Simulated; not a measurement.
# MgO (Fm-3m): Sn_Mg, q = 0, part 2 of 2

Aim: the structure, spin and electronic states of Sn_Mg in MgO (Fm-3m) with charge 0. The model is a cell of 54 host atoms with 1 Mg taken out and 1 Sn put in.

Plane-wave PAW DFT, r2SCAN; relaxation and single points of a defect supercell.

So far: Set-up; Relaxation, r2SCAN.

## (3) Single point on the relaxed structure

Level of this step: plane-wave PAW DFT, r2SCAN; single point of a neutral defect supercell on the structure relaxed with r2SCAN; PAW set soft_1.

The relaxed structure is kept and the sampling changed to a 2×2×2 shifted mesh. This run also reports how far each state near the gap is spread.

The sampling is now a 2×2×2 shifted mesh.

The input, q0.point/input.yaml:

```yaml
crystal:
  checkpoint: "../q0.relax.run"
  host: checkpoint
basis:
  ecutwfc: 500
  xc_grid: 2
hamiltonian:
  xc: r2scan
  pseudopotentials: { kind: paw, paw: { folder: soft_1 } }
kpoints:
  mp_grid: { grid: [2, 2, 2], shift: [0.5, 0.5, 0.5] }
scf:
  occupations: { method: fermi_dirac, width: 0.01 }
  max_iter: 100
output:
  forces: true
  eigenvalues: true
  charged_corrections:
    epsilon: 3.24
    static_epsilon: 10.37
    defect_position: [0.666667, 0.666667, 0.333333]
  eigenstates: { localisation: true }
  populations: true
  band_densities: [{ bands: [v1, v1] }, { bands: [c1, c1] }]
  write_density: true
  write_potential: true
  volumetric_format: npy
checkpoint:
  read: "../q0.relax.run"
  write: "../q0.point.run"
  compress: false
  write_wavefunctions: false
  write_every: 100000
```

Started as:

```console
dft run input.yaml --threads 4 --pin off --max-ram 7536MiB --backend cpu --events-out ev --progress --plain --runs-dir out
```

Numbers of over 12 decimals in the logs are rounded to 6 here.

The program printed:

```text
[...]
Warning: at least one further symmetry operation maps every atom of the structure, as the run holds it, onto an atom to within 3.82e-5 (fractional), and is not used: no operation is sought that the atoms, as the run holds them, miss by more than 2.00e-5, [...]
crystal.checkpoint: the structure is that of <dir>, a `relax` run, at its step 6: its result, under r2scan at a charge of 0 e; 54 atoms read, 0 with a starting moment; crystal.structure_sha256 for this input is
[...]
Crystal: 54 atoms, lattice volume = 502.776 Å³
Basis set: ecut = 500 eV, 12675 PW (Γ), exchange–correlation on 144×144×144 points (8 copies of the dense FFT grid, shifted against one another)
Bands: 272, of which v1, the nominal top of the filled ones, is band 218 counted from 1 (217 counted from 0)
Symmetry: 1 space group operations
[...]
k-points: 4 of 8 (time reversal used)
[...]
SCF iter   7: F=-71559.574109 eV  HF=-71559.574109 eV  |F-HF|=3.77e-9  |Δ(HF+E_count)|=   9.27e-9  Δρ=1.50e-6  dr2=7.20e-9  dr2_τ=8.15e-10  ethr=2.29e-11  ⟨swp⟩=11.5  Hψ=6743  notcnv=0
SCF 1 converged in 7 iterations: F = -71559.574109 eV  dr2 = 7.20e-9
[...]
SCF converged after 7 iterations
Free energy (F): -71559.574109 eV
[...]
Internal energy: -71559.574109 eV  (E = F + TS)
E sigma→0 (E₀):  -71559.574109 eV
Fermi energy:    13.145823 eV
[...]
--- Forces (eV/Å), atoms counted from 1 ---
  atom   1  Mg    -0.00024137    -0.00078153    -0.02479905
  atom   2  O     -0.00266920    -0.00223239     0.00305542
  [... 12 atoms left out ...]
  atom  15  Mg     0.00105642    -0.02676001    -0.02749404
  [... 12 atoms left out ...]
  atom  28  O     -0.00571055    -0.00430234    -0.17412642
  [... 3 atoms left out ...]
  atom  32  O     -0.00478386    -0.17450117    -0.00447794
  [... 1 atom left out ...]
  atom  34  O      0.17440423     0.00377215     0.00529881
  [... 9 atoms left out ...]
  atom  44  O     -0.17536022    -0.00446314    -0.00500941
  [... 1 atom left out ...]
  atom  46  O      0.00450649     0.17490886     0.00458014
  atom  47  Mg     0.00043812    -0.02845041     0.02958020
  [... 2 atoms left out ...]
  atom  50  O      0.00537478     0.00361949     0.17545524
  atom  51  Sn     0.00031534    -0.00030519     0.00013368
  [... 1 atom left out ...]
  atom  53  Mg    -0.02727189    -0.02699241     0.00077017
  [... 1 atom left out ...]
  max |Σ_I F_I| component: 1.27e-2 eV/Å
--- Band table (eV) ---
[...]
[... further k-points left out ...]
--- Löwdin populations: 54 sites ---
  site symbol       q [e]
     0     Mg      8.4333
     1      O      7.4274
  [... 12 atoms left out ...]
    14     Mg      8.4314
  [... 12 atoms left out ...]
    27      O      7.3021
  [... 3 atoms left out ...]
    31      O      7.3021
  [... 1 atom left out ...]
    33      O      7.3021
  [... 9 atoms left out ...]
    43      O      7.3020
  [... 1 atom left out ...]
    45      O      7.3020
    46     Mg      8.4314
  [... 2 atoms left out ...]
    49      O      7.3020
    50     Sn     13.3440
  [... 1 atom left out ...]
    52     Mg      8.4314
  [... 1 atom left out ...]
  spilling = 0.008328 (of n_electrons = 436.000000)
--- Band densities, each state counted as filled ---
  window                                       electrons  max residual (eV)  cut levels
  bands: [v1, v1]                               2.000000            7.5e-10           0
  bands: [c1, c1]                               2.000000             1.7e-4           0
```

It took 71 s on 4 threads of Arm Neoverse V1, shared host; peak memory 3.5 GiB.

Reading the cycles: dr2 is the Hartree energy of the density residual (eV), the measure of convergence; HF is the Harris–Foulkes estimate of the energy, which meets the free energy F at convergence.

Under r2SCAN at a 2×2×2 shifted mesh the largest force component on this structure is 0.18 eV/Å, so it isn't at rest in these settings.

States next to the filling edge at the first k-point, on the run's own zero (eigenstates.tsv). The participation number counts the atoms that a state is spread over, of 54; bands count from 0.

```csv
spin,band,energy (eV),occupation,participation,largest share on,share
both,212,7.587,2.00,31.5,O8,0.04
both,213,7.737,2.00,27.8,O2,0.05
both,214,7.737,2.00,27.8,O12,0.06
both,215,8.008,2.00,29.9,O22,0.04
both,216,8.008,2.00,29.9,O12,0.04
both,217,11.565,2.00,6.9,Sn51,0.31
both,218,14.548,0.00,46.2,Sn51,0.07
both,219,15.290,0.00,16.7,Sn51,0.20
both,220,15.325,0.00,10.3,Sn51,0.25
both,221,15.325,0.00,10.3,Sn51,0.25
both,222,16.455,0.00,49.5,O26,0.03
```

Under r2SCAN at the first k-point of a 2×2×2 shifted mesh, the highest filled state is spread over 7 of 54 atoms, and the lowest empty one, 2.98 eV above it, is spread over 46 of 54 atoms.

Löwdin populations of the atoms near the centre, and their excess over far atoms of the same element, which can also hold differences between inequivalent host sites (the log counts sites from 0):

```csv
atom,distance from the centre (Å),electrons,excess
Sn51,0.00,13.344,-
O46,2.27,7.302,-0.126
O28,2.28,7.302,-0.126
O34,2.28,7.302,-0.126
O44,2.28,7.302,-0.126
O50,2.28,7.302,-0.126
O32,2.28,7.302,-0.126
Mg53,3.01,8.431,-0.004
```

Smooth density of the highest filled band in the ac plane at fractional y = 0.667, through the centre, with atoms of Mg and Sn within 0.45 Å of it.

Values in units of 1e-2 Å⁻³, 13 rows by 16 columns, each cell a mean:
```
 0.0  0.0  0.0  0.0  0.0  0.0  0.0  0.0  0.0  0.0  0.0  0.0  0.0  0.0  0.0  0.0
 0.0  0.0  0.0  0.0  0.0  0.0  0.0  0.0  0.0  0.0  0.0  0.0  0.0  0.0  0.0  0.0
 0.0  0.0  0.0  0.0  0.0  0.0  0.0  0.0  0.0  0.0  0.0  0.0  0.0  0.0  0.0  0.0
 0.0  0.0  0.0  0.0  0.0  0.0  0.0  0.0  0.0  0.0  0.0  0.0  0.0  0.0  0.0  0.0
 0.0  0.0  0.0  0.0  0.0  0.0  0.0  0.0  0.0  0.0  0.0  0.0  0.0  0.0  0.0  0.0
 0.0  0.0  0.0  0.0  0.0  0.0  0.0  0.1  0.3  0.3  0.2  0.0  0.0  0.0  0.0  0.0
 0.0  0.0  0.0  0.0  0.0  0.0  0.0  0.6  3.0  5.0  4.1  1.3  0.1  0.0  0.0  0.0
 0.0  0.0  0.0  0.0  0.0  0.0  0.0  0.8  6.0  9.9  7.0  8.0  2.7  0.2  0.0  0.0
 0.0  0.0  0.0  0.0  0.0  0.0  0.0  0.4  4.0  8.8 -4.0  1.0  8.5  2.1  0.1  0.0
 0.0  0.0  0.0  0.0  0.0  0.0  0.0  0.0  0.7  4.9  8.2  6.8  9.9  3.8  0.3  0.0
 0.0  0.0  0.0  0.0  0.0  0.0  0.0  0.0  0.0  0.4  2.5  5.2  5.0  2.2  0.3  0.0
 0.0  0.0  0.0  0.0  0.0  0.0  0.0  0.0  0.0  0.0  0.1  0.3  0.4  0.3  0.1  0.0
 0.0  0.0  0.0  0.0  0.0  0.0  0.0  0.0  0.0  0.0  0.0  0.0  0.0  0.0  0.0  0.0
```
Columns run along a (8.9 Å), rows up along c (8.9 Å). Atoms in or near the plane, at fractional coordinates: Mg at (0.00, 0.00), Mg at (0.00, 0.33), Mg at (0.00, 0.67), Mg at (0.33, 0.00), Mg at (0.33, 0.33), Mg at (0.33, 0.67), Mg at (0.67, 0.00), Sn at (0.67, 0.33), Mg at (0.67, 0.67).

Smooth density of the lowest empty band in the ac plane at fractional y = 0.667, through the centre, with atoms of Mg and Sn within 0.45 Å of it.

Ten steps, logarithmic in the rise over the least value, from '_' (0.12 × 1e-2 Å⁻³) to '@' (3.56 × 1e-2 Å⁻³), each cell a mean:
```
====::--------..::--..::--::::..----..--==--==--::
..--------------::....----::::--::::__::--::::--::
------==----------::::----::::------::::::::..::::
--------==--------::::::::::::------------::::::::
----------==------::....::------------::::----::--
--------------::::::::::::::::..::----::::----::::
..::--------::==--..--------::__--::::--::--::....
--..::------::====::--======--..----__::::--::..--
--::..--::::::..--::==++++++++==::::__..::::::::..
....::::::..::----==************++--::::::::..::::
::::----::..::--==++**##%%%%####**++==----::....::
::------::::::--==++##%%%%@@@@%%##**++==----::::::
::::::::--::::--==++**%%@@@@@@@@%%##**==------::::
::::::::--::::::--++**##@@@@@@%%%%####++====--::..
..::--------......==**##%%@@@@%%%%######**++==::__
==--::------::==--::++**##%%%%##@@%%##%%##**++----
::--..------::::--::--++**########%%%%%%@@%%**++--
::__..----::--::..__::====++**######%%@@@@%%##**++
==--::----::::::::::::----==++**%%%%@@@@@@@@##**++
==--::::::::::::::::::------==++##%%@@@@@@%%##**++
==--::::::--------::..::----====**##%%%%%%%%##**++
==--::..::--::::::::::..::------==****########**++
::::::::::::........::::::::..__::==++++******++--
==::::------::::==::..::::::::__--::--==++++++--::
```
Columns run along a (8.9 Å), rows up along c (8.9 Å). Atoms in or near the plane, at fractional coordinates: Mg at (0.00, 0.00), Mg at (0.00, 0.33), Mg at (0.00, 0.67), Mg at (0.33, 0.00), Mg at (0.33, 0.33), Mg at (0.33, 0.67), Mg at (0.67, 0.00), Sn at (0.67, 0.33), Mg at (0.67, 0.67).

Electrostatic potential energy in the ac plane at fractional y = 0.667, through the centre, with atoms of Mg and Sn within 0.45 Å of it. With pseudopotentials it is smooth inside the atoms' cores, unlike the true potential.

Ten even steps from '_' (-77 eV) to '@' (12 eV), each cell a mean:
```
__..**@@@@@@%%++..__++%%@@@@@@**..__--%%@@@@@@%%--
++==##@@@@@@@@%%**==**%%@@@@@@@@**==++%%@@@@@@@@%%
@@%%%%@@@@@@@@@@@@%%%%@@@@@@@@@@@@%%%%@@@@@@@@@@@@
@@@@@@@@@@@@@@@@@@@@@@@@@@@@@@@@@@@@@@@@@@@@@@@@@@
@@@@@@@@@@@@@@@@@@@@@@@@@@@@@@@@@@@@@@@@@@@@@@@@@@
%%@@@@@@@@@@##**##@@@@@@@@@@%%####%%@@@@@@@@@@####
--##@@@@@@@@++::::**@@@@@@@@##--..==%%@@@@@@%%++::
__--%%@@@@@@**..__..##@@@@@@%%--____==%%@@@@%%++__
__..**@@@@@@%%++....++@@@@@@@@##::__--%%@@@@@@%%--
++++##@@@@@@@@%%**++##@@@@@@@@@@##++**%%@@@@@@@@%%
@@%%@@@@@@@@@@@@@@%%@@@@@@@@@@@@@@@@%%@@@@@@@@@@@@
@@@@@@@@@@@@@@@@@@@@@@@@@@@@@@@@@@@@@@@@@@@@@@@@@@
@@@@@@@@@@@@@@@@@@@@@@@@@@@@%%%%%%@@@@@@@@@@@@@@@@
%%@@@@@@@@@@%%##%%@@@@@@@@%%##****##@@@@@@@@@@####
--##@@@@@@@@++::--**@@@@@@%%**%%@@####@@@@@@%%++::
__::##@@@@@@**..__::##@@@@@@**%%@@@@####@@@@@@++__
__..**@@@@@@%%==____++@@@@@@%%**@@@@%%**@@@@@@%%==
++++##@@@@@@@@%%**==##@@@@@@@@%%######**%%@@@@@@%%
@@%%@@@@@@@@@@@@@@%%%%@@@@@@@@@@%%######@@@@@@@@@@
@@@@@@@@@@@@@@@@@@@@@@@@@@@@@@@@@@@@@@@@@@@@@@@@@@
@@@@@@@@@@@@@@@@@@@@@@@@@@@@@@@@@@@@@@@@@@@@@@@@@@
%%@@@@@@@@@@%%##%%@@@@@@@@@@%%####@@@@@@@@@@@@%%##
==##@@@@@@@@**::::**@@@@@@@@##--::++%%@@@@@@%%++::
__--%%@@@@@@**..__..##@@@@@@%%::____++@@@@@@@@++__
```
Columns run along a (8.9 Å; values clipped at the 3rd and 97th percentile), rows up along c (8.9 Å). Atoms in or near the plane, at fractional coordinates: Mg at (0.00, 0.00), Mg at (0.00, 0.33), Mg at (0.00, 0.67), Mg at (0.33, 0.00), Mg at (0.33, 0.33), Mg at (0.33, 0.67), Mg at (0.67, 0.00), Sn at (0.67, 0.33), Mg at (0.67, 0.67).

From the caveats of place-levels on the r2SCAN run of this state at a 2×2×2 shifted mesh, each cut to its opening words:

- charge 0: its alignment with the host at atomic sites is doubtful: the cell is too small to show whether the defect's potential has decayed: take a larger one

## (4) Outcome

```json
{"charge": "0", "total moment": "none, the run has no spin polarisation", "energy gained in the first finished relaxation of this state as set up": "2.46 eV, from the randomly displaced start", "largest displacement from the ideal sites": "0.17 Å", "neighbours of Sn51": "O 2.28, O 2.28, O 2.28, O 2.28, O 2.28, O 2.28 Å", "move of Sn51 off its site": "0.00 Å", "highest filled state at the first k-point": "spread over 7 of 54 atoms", "lowest empty state at the first k-point": "2.98 eV above it, spread over 46 of 54 atoms"}
```

In words: At charge 0 the cell relaxes by 2.46 eV from its start (a figure that depends in part on that start) in its first finished relaxation; after the last one (r2SCAN) atoms stand up to 0.17 Å from the ideal sites; at the first k-point the highest filled state is spread over 7 of 54 atoms and the lowest empty one lies 2.98 eV above it. place-levels (r2SCAN) holds charge 0 at 0 μB, and puts (+1/0) at 3.72 eV (no change of the lowest state) and (0/−1) at 6.18 eV (with band filling) above the valence top, with a gap of 5.68 eV. The energy fell by 2.460 eV from the randomly displaced start; against the sites as typed, O28 ends farthest off, by 0.17 Å, once the mean shift is taken out. What this leaves open: the images are only 8.9 Å apart; r2SCAN makes the gap too small and tends to spread out bound carriers; spin–orbit coupling, which can matter with heavy atoms, is left out; force components of up to 0.18 eV/Å remain in a run at the final settings.

[Logs are printed without paths, hosts, clocks, repeated set-up lines and the standing remarks that a program may print on its own settings, such as how far it seeks lower states.]

[Hosts, paths, dates, database ids (printed as entryN), source tags and the programs' standing remarks are cut or masked in the printed files.]

[A defect's name tells the site on which it was built; relaxed atoms can leave that site.]

[For some hosts the program warned that the k-mesh of the response run may be too coarse for force constants and the static dielectric constant; such warnings are not shown here.]
